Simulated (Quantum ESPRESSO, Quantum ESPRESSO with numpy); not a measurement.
Records of electronic-structure calculations.

```json
{"subject": "Band extrema and thermoelectric coefficients of CaF2 (Fluorite)", "lattice_ang": [[0.0, 2.731, 2.731], [2.731, 0.0, 2.731], [2.731, 2.731, 0.0]], "atoms": [["Ca", 0.0, 0.0, 0.0], ["F", 0.25, 0.25, 0.25], ["F", 0.75, 0.75, 0.75]], "method": "DFT LDA, scalar-relativistic, plane waves, PseudoDojo norm-conserving pseudopotentials", "program": "Quantum ESPRESSO 7.5 and Quantum ESPRESSO with numpy post-processing", "settings_of_one_run": "cutoff 84 Ry, 8×8×8 k-mesh, fixed occupations, 21 bands", "cost": "4 runs, 28 s in all on 8 MPI ranks of Intel Xeon 6975P-C (Granite Rapids), shared host (the runs of this entry)", "notes": "Semilocal functionals usually give gaps that are too small, and light masses that are too light along with them.", "results": {"gap": "6.948 eV, indirect", "valence_band_maximum": "X", "conduction_band_minimum": "Γ", "electron_masses_m": "0.545, 0.545, 0.545", "hole_masses_m": "0.783, 7.24, 7.24", "hole_valleys": "3", "seebeck_coefficient_at_300_k_n_type_1e19_cm_minus3_x_y_z": "-224, -224, -224 µV/K", "seebeck_coefficient_at_300_k_p_type_1e19_cm_minus3_x_y_z": "552, 552, 552 µV/K"}}
```

[Launcher and loader lines and one remark on files are left out of these logs.]

[Logs are printed without paths, hosts, clocks, repeated set-up lines and the standing remarks that a program may print on its own settings, such as how far it seeks lower states.]

[Hosts, paths, dates, database ids (printed as entryN), source tags and the programs' standing remarks are cut or masked in the printed files.]
